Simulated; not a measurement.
# B_Si (+1) in a 108-atom cell of SiC (P6_3mc), part 2 of 2

One charge state (+1) of a substitutional impurity in SiC (P6_3mc), run in a cell of 108 host atoms with 1 Si taken out and 1 B put in.

Plane-wave PAW DFT, r2SCAN; relaxation and single points of a defect supercell at fixed charge in a uniform background.

So far: Starting point; Geometry, r2SCAN.

## Step 3: Single point

Level of this step: plane-wave PAW DFT, r2SCAN; single point of a charged defect supercell on the structure relaxed with r2SCAN; PAW set soft_1.

Defect states can disperse in a cell of this size, so the energy is taken again at a 2×2×2 shifted mesh, on the relaxed structure. This run also reports how far each state near the gap is spread.

The sampling is now a 2×2×2 shifted mesh.

Contents of qp1.point/input.yaml:

```yaml
crystal:
  checkpoint: "../qp1.relax.run"
  host: checkpoint
total_charge: 1
basis:
  ecutwfc: 500
  xc_grid: 2
hamiltonian:
  xc: r2scan
  pseudopotentials: { kind: paw, paw: { folder: soft_1 } }
kpoints:
  mp_grid: { grid: [2, 2, 2], shift: [0.5, 0.5, 0.5] }
scf:
  occupations: { method: fermi_dirac, width: 0.01 }
  max_iter: 100
output:
  forces: true
  eigenvalues: true
  charged_corrections:
    epsilon: [7.09, 7.09, 7.35]
    static_epsilon: [10.43, 10.43, 10.95]
    defect_position: [0.666667, 0.666667, 0.499722]
  eigenstates: { localisation: true }
  populations: true
  band_densities: [{ bands: [v1, v1] }, { bands: [c1, c1] }]
  write_density: true
  write_potential: true
  volumetric_format: npy
checkpoint:
  read: "../qp1.relax.run"
  write: "../qp1.point.run"
  compress: false
  write_wavefunctions: false
  write_every: 100000
```

Command:

```
dft run input.yaml --threads 4 --pin off --max-ram 15073MiB --backend cpu --events-out ev --progress --plain --runs-dir out
```

Numbers of over 12 decimals in the logs are rounded to 6 here.

What it wrote:

```text
[...]
crystal.checkpoint: the structure is that of <dir>, a `relax` run, at its step 16: its result, under r2scan at a charge of 1 e; 108 atoms read, 0 with a starting moment; crystal.structure_sha256 for this input is
[...]
Crystal: 108 atoms, lattice volume = 1116.095 Å³
Basis set: ecut = 500 eV, 28399 PW (Γ), exchange–correlation on 144×144×240 points (8 copies of the dense FFT grid, shifted against one another)
Bands: 323, of which v1, the nominal top of the filled ones, is band 215 counted from 1 (214 counted from 0)
Symmetry: 1 space group operations
[...]
k-points: 4 of 8 (time reversal used)
[...]
Stability of the state it starts from, as read at its close in the unpolarized treatment: not read negative (Ritz values of 1 − χ₀K, real part plus size of imaginary part, from 0.95 to 1.2, by its mixing steps under no symmetry)
[...]
SCF iter   9: F=-47655.677077 eV  HF=-47655.677077 eV  |F-HF|=4.74e-9  |Δ(HF+E_count)|=   1.04e-9  Δρ=7.08e-7  dr2=9.61e-9  dr2_τ=4.16e-10  ethr=2.33e-11  ⟨swp⟩=13.2  Hψ=8668  notcnv=0
SCF 1 converged in 9 iterations: F = -47655.677077 eV  dr2 = 9.61e-9
[...]
SCF converged after 9 iterations
Free energy (F): -47655.677077 eV
[...]
Internal energy: -47655.670684 eV  (E = F + TS)
E sigma→0 (E₀):  -47655.673881 eV
Entropy (-TS):   -0.006392 eV (-0.059 meV/atom)
Fermi energy:    9.286490 eV
[...]
--- Forces (eV/Å), atoms counted from 1 ---
  atom   1  Si     0.02873700    -0.02313193    -0.01624149
  atom   2  Si    -0.03154698     0.00574263     0.04373984
  [... 2 atoms left out ...]
  atom   5  Si    -0.02883326    -0.00405230     0.05737177
  [... 45 atoms left out ...]
  atom  51  Si     0.01906404    -0.01174942     0.01532312
  [... 1 atom left out ...]
  atom  53  Si     0.00368601     0.05394035     0.07136555
  [... 5 atoms left out ...]
  atom  59  C     -0.02459868    -0.08400688    -0.11374083
  [... 2 atoms left out ...]
  atom  62  Si    -0.02696146    -0.00086467     0.06969279
  [... 8 atoms left out ...]
  atom  71  C     -0.07323399     0.01698605    -0.03088552
  [... 27 atoms left out ...]
  atom  99  Si     0.01133141     0.00525881    -0.00373128
  [... 1 atom left out ...]
  atom 101  B      0.03360649     0.00577866     0.12825432
  [... 2 atoms left out ...]
  atom 104  C      0.07194817    -0.05718303    -0.04334960
  [... 2 atoms left out ...]
  atom 107  C      0.04384371     0.01364088    -0.08684589
  [... 1 atom left out ...]
  max |Σ_I F_I| component: 6.00e-2 eV/Å
[...]
F Makov-Payne    = n/a  (the rows are of the electrons' constant alone; dft place-levels tells what screens the charge)
[...]
--- Band table (eV) ---
[...]
[... further k-points left out ...]
--- Löwdin populations: 108 sites ---
  site symbol       q [e]
     0     Si      2.9260
     1     Si      2.9227
  [... 2 atoms left out ...]
     4     Si      2.9520
  [... 45 atoms left out ...]
    50     Si      2.9499
  [... 1 atom left out ...]
    52     Si      2.9524
  [... 5 atoms left out ...]
    58      C      4.7655
  [... 2 atoms left out ...]
    61     Si      2.9303
  [... 8 atoms left out ...]
    70      C      4.6824
  [... 27 atoms left out ...]
    98     Si      2.9501
  [... 1 atom left out ...]
   100      B      2.8407
  [... 2 atoms left out ...]
   103      C      4.7817
  [... 2 atoms left out ...]
   106      C      4.7654
  [... 1 atom left out ...]
  spilling = 0.009983 (of n_electrons = 430.000000)
--- Band densities, each state counted as filled ---
  window                                       electrons  max residual (eV)  cut levels
  bands: [v1, v1]                               2.000000             3.5e-9           0
  bands: [c1, c1]                               2.000000             1.9e-4           0
```

Run time: 2.9 min. Hardware: 4 threads of Arm Neoverse V2, shared host; peak memory 8 GiB.

The column dr2 measures how far the density is from self-consistency, as an energy; F and HF (Harris–Foulkes) agree once it is small.

Under r2SCAN at a 2×2×2 shifted mesh the largest force component on this structure is 0.13 eV/Å, so it isn't at rest in these settings.

From eigenstates.tsv, first k-point; energies on the run's zero. The participation number counts the atoms that a state is spread over, of 108; bands count from 0.

| spin | band | energy (eV) | occupation | participation | largest share on | share |
| --- | --- | --- | --- | --- | --- | --- |
| both | 209 | 8.562 | 2.00 | 79.7 | C24 | 0.02 |
| both | 210 | 8.619 | 2.00 | 68.1 | C44 | 0.04 |
| both | 211 | 8.792 | 2.00 | 67.1 | C36 | 0.03 |
| both | 212 | 8.813 | 2.00 | 78.8 | C19 | 0.03 |
| both | 213 | 8.854 | 2.00 | 69.2 | C103 | 0.03 |
| both | 214 | 9.012 | 2.00 | 76.5 | C94 | 0.02 |
| both | 215 | 9.423 | 0.00 | 10.1 | C71 | 0.29 |
| both | 216 | 12.149 | 0.00 | 94.5 | B101 | 0.03 |
| both | 217 | 12.221 | 0.00 | 96.2 | Si64 | 0.02 |
| both | 218 | 12.439 | 0.00 | 93.7 | B101 | 0.02 |
| both | 219 | 12.509 | 0.00 | 92.8 | Si87 | 0.02 |

Valence electrons by atom (Löwdin), nearest atoms first, with the excess over far atoms of the same element, which can also hold differences between inequivalent host sites (the log counts sites from 0):

| atom | distance from the centre (Å) | electrons | excess |
| --- | --- | --- | --- |
| B101 | 0.34 | 2.841 | - |
| C59 | 1.74 | 4.765 | -0.203 |
| C107 | 1.74 | 4.765 | -0.203 |
| C104 | 1.75 | 4.782 | -0.187 |
| C71 | 2.07 | 4.682 | -0.286 |
| Si62 | 3.03 | 2.930 | -0.005 |
| Si99 | 3.04 | 2.950 | 0.015 |
| Si5 | 3.04 | 2.952 | 0.017 |

Electrostatic potential energy in the ac plane at fractional y = 0.667, through the centre, with atoms of Si and C and B within 0.45 Å of it. With pseudopotentials it is smooth inside the atoms' cores, unlike the true potential.

Values in eV, 13 rows by 16 columns, each cell a mean:
```
-11   0  11   9  -5 -11  -5   9  11   1 -11  -9   6  11   6  -9
-25   2   7   7  -7 -27  -9   7   7   2 -24 -19   6   6   7 -17
  8   9   4   6  10   8   9   6   4   9   8   9   8   3   8   9
 13  11   7   8  12  13  12   8   6  10  12  12   9   6   9  12
 11   8   2   4   9  11  10   4   2   8  11  11   6   0   5  10
  0   8  10  10   5  -1   6  10  11  12  11   9  10   9   9   2
-17  -8   9   6 -17 -15 -16   7  12   9 -13 -25  -1   9   0 -20
-13   6  11  10  -1 -15  -1  10  11   7 -13 -12   8  11   9  -8
-12   4   2   3  -1 -12  -1   3   0   4  -6  -3   5   1   5  -7
 13  11   9   9  12  13  12  10   9  11  13  13  10   8  10  13
 12   9   2   4  10  12  10   4   2   8  12  11   6   1   6  11
 10  10   8   9  10  10  10   9   8  10  10  10   9   8  10  10
-12  -3   9   8  -9 -11 -10   7   9  -2 -12 -13   3   9   4 -13
```
Columns run along a (9.2 Å; values clipped at the 3rd and 97th percentile), rows up along c (15.1 Å). Atoms in or near the plane, at fractional coordinates: Si at (0.00, 0.50), Si at (0.00, 0.00), C at (0.00, 0.87), C at (0.00, 0.37), Si at (0.33, 0.50), Si at (0.33, 0.00), C at (0.33, 0.87), C at (0.33, 0.37), B at (0.69, 0.49), Si at (0.67, 0.00), C at (0.67, 0.87), C at (0.67, 0.38).

Valence density in the ac plane at fractional y = 0.667, through the centre, with atoms of Si and C and B within 0.45 Å of it. It is the smooth field of the valence electrons, not physical close to the nuclei.

Values in e/Å³, 13 rows by 16 columns, each cell a mean:
```
0.6 0.3 0.2 0.2 0.4 0.6 0.4 0.2 0.2 0.3 0.5 0.5 0.3 0.1 0.2 0.5
1.5 0.8 0.3 0.4 1.0 1.6 1.1 0.4 0.3 0.7 1.5 1.4 0.5 0.2 0.5 1.3
0.4 0.3 0.2 0.2 0.3 0.4 0.3 0.3 0.2 0.3 0.4 0.4 0.3 0.2 0.3 0.3
0.1 0.2 0.6 0.5 0.2 0.1 0.2 0.5 0.6 0.2 0.1 0.1 0.3 0.6 0.3 0.1
0.1 0.2 0.4 0.4 0.2 0.1 0.1 0.4 0.4 0.2 0.1 0.1 0.3 0.5 0.3 0.1
0.2 0.3 0.4 0.3 0.2 0.2 0.3 0.3 0.2 0.1 0.1 0.2 0.4 0.4 0.3 0.2
0.2 0.4 0.3 0.4 0.3 0.2 0.3 0.3 0.2 0.2 0.4 0.6 0.6 0.4 0.4 0.3
1.2 0.5 0.2 0.2 0.8 1.2 0.7 0.2 0.2 0.5 1.2 1.2 0.4 0.2 0.3 1.0
1.1 0.6 0.3 0.4 0.8 1.1 0.8 0.4 0.3 0.5 0.9 0.8 0.5 0.3 0.5 1.0
0.1 0.2 0.3 0.3 0.1 0.1 0.1 0.3 0.3 0.2 0.1 0.1 0.2 0.3 0.2 0.1
0.1 0.3 0.7 0.6 0.2 0.1 0.2 0.5 0.7 0.3 0.1 0.1 0.4 0.7 0.4 0.1
0.1 0.2 0.3 0.2 0.1 0.1 0.1 0.2 0.3 0.2 0.1 0.1 0.2 0.3 0.2 0.1
0.2 0.4 0.5 0.5 0.4 0.2 0.4 0.5 0.5 0.4 0.2 0.3 0.5 0.5 0.4 0.3
```
Columns run along a (9.2 Å), rows up along c (15.1 Å). Atoms in or near the plane, at fractional coordinates: Si at (0.00, 0.50), Si at (0.00, 0.00), C at (0.00, 0.87), C at (0.00, 0.37), Si at (0.33, 0.50), Si at (0.33, 0.00), C at (0.33, 0.87), C at (0.33, 0.37), B at (0.69, 0.49), Si at (0.67, 0.00), C at (0.67, 0.87), C at (0.67, 0.38).

From the caveats of place-levels on the r2SCAN run of this state at a 2×2×2 shifted mesh, each cut to its opening words:

- charge +1: it parts from the run at its places by a charge that spreads by about 2.1 Å along one vector (1.4 Å or more is wide), by its potential at epsilon [7.09, 7.09, [...]

## Step 4: Results

```
charge                                                                 : +1
total moment                                                           : none, the run has no spin polarisation
energy over the lowest state of this charge, uncorrected               : 0.04 eV
energy gained in the first finished relaxation of this state as set up : 3.91 eV, from the randomly displaced start
largest displacement from the ideal sites                              : 0.33 Å
neighbours of B101                                                     : C 1.66, C 1.66, C 1.66, C 2.40, Si 2.79, Si 2.79 Å
move of B101 off its site                                              : 0.33 Å
states at the filling edge                                             : filled in part
```

In words: At charge +1 the cell relaxes by 3.91 eV from its start (a figure that depends in part on that start) in its first finished relaxation; after the last one (r2SCAN) atoms stand up to 0.33 Å from the ideal sites. place-levels (r2SCAN) holds charge +1 at 2 μB (lowest) and 0 μB (0.10 eV over the lowest), and puts (+1/0) at 0.00 eV (with band filling) above the valence top, with a gap of 2.37 eV. Another run of this charge, with another spin or start, lies 0.04 eV lower under r2SCAN at a 2×2×2 shifted mesh, a margin that sampling or further relaxation can turn. The energy fell by 3.909 eV from the randomly displaced start; against the sites as typed, B101 ends farthest off, by 0.33 Å, once the mean shift is taken out. Under r2SCAN at a 2×2×2 shifted mesh, some levels at the filling edge are filled in part, under a smearing of 0.01 eV. Limits: r2SCAN makes the gap too small and tends to spread out bound carriers; force components of up to 0.13 eV/Å remain in a run at the final settings.

[Logs are printed without paths, hosts, clocks, repeated set-up lines and the standing remarks that a program may print on its own settings, such as how far it seeks lower states.]

[Hosts, paths, dates, database ids (printed as entryN), source tags and the programs' standing remarks are cut or masked in the printed files.]

[A defect's name tells the site on which it was built; relaxed atoms can leave that site.]

[For some hosts the program warned that the k-mesh of the response run may be too coarse for force constants and the static dielectric constant; such warnings are not shown here.]
